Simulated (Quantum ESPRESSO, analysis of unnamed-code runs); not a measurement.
Entries from a set of simulations; values are calculated unless marked as measured. Some values are withheld and marked by numbers in brackets.

**AlAs (F-43m):H_i (+1), modes by finite differences (Quantum ESPRESSO)**

The cell holds 55 atoms: 27 Al, 27 As and 1 H. Its edges and angles: a = 12.163 Å, b = 12.163 Å, c = 12.163 Å, α = 60.0°, β = 60.0°, γ = 60.0°. It derives from AlAs. Nearest the centre at fractional (0.469, 0.469, 0.261): H55 at 0.65 Å, As28 at 0.87 Å, Al33 at 2.57 Å, Al45 at 2.57 Å, Al27 at 2.57 Å, As32 at 3.00 Å, As44 at 3.00 Å, As26 at 3.01 Å. The cell carries charge +1.

| Item | Value |
| --- | --- |
| method | Quantum ESPRESSO plane-wave DFT, PBE, GBRV 1.5 PBE potentials; relaxation of all atoms of a defect supercell at fixed charge in a uniform background (and 2 further levels or steps) |
| program | Quantum ESPRESSO 7.5 and analysis of the unnamed code runs 0.2.0 |
| settings of one run | cutoff 612.256 eV, 116 bands, valence Al: 3.0, As: 5.0, H: 1.0 e, potential kinds Al: us, As: us, H: us |
| cost | 31 runs, 46 min in all on 4 MPI ranks of Arm Neoverse V1, shared host (the runs of this entry) |
| notes | The cell carries charge +1 in a uniform background. The program’s warnings: negative rho. Limits: harmonic modes at zero temperature, one cell at the zone centre, and PBE’s own bond lengths, which move frequencies by a few per cent; hydrogen in a bridge or a short hydrogen bond is strongly anharmonic, and modes on the outer displaced atoms depend on the cut. |
| atoms displaced | 5 |
| highest modes | [1] |
| highest mode lies on | H55, share 0.99 |

**Question.** What are the withheld values?

[1] highest modes (H_i (antibonding, by As)): 2109, 590 (2 modes), 211, 202 (2 modes) cm⁻¹. The highest mode lies at 2109 cm⁻¹, with a share of 0.99 on H55.

[Hosts, paths, dates, database ids (printed as entryN), source tags and the programs' standing remarks are cut or masked in the printed files.]
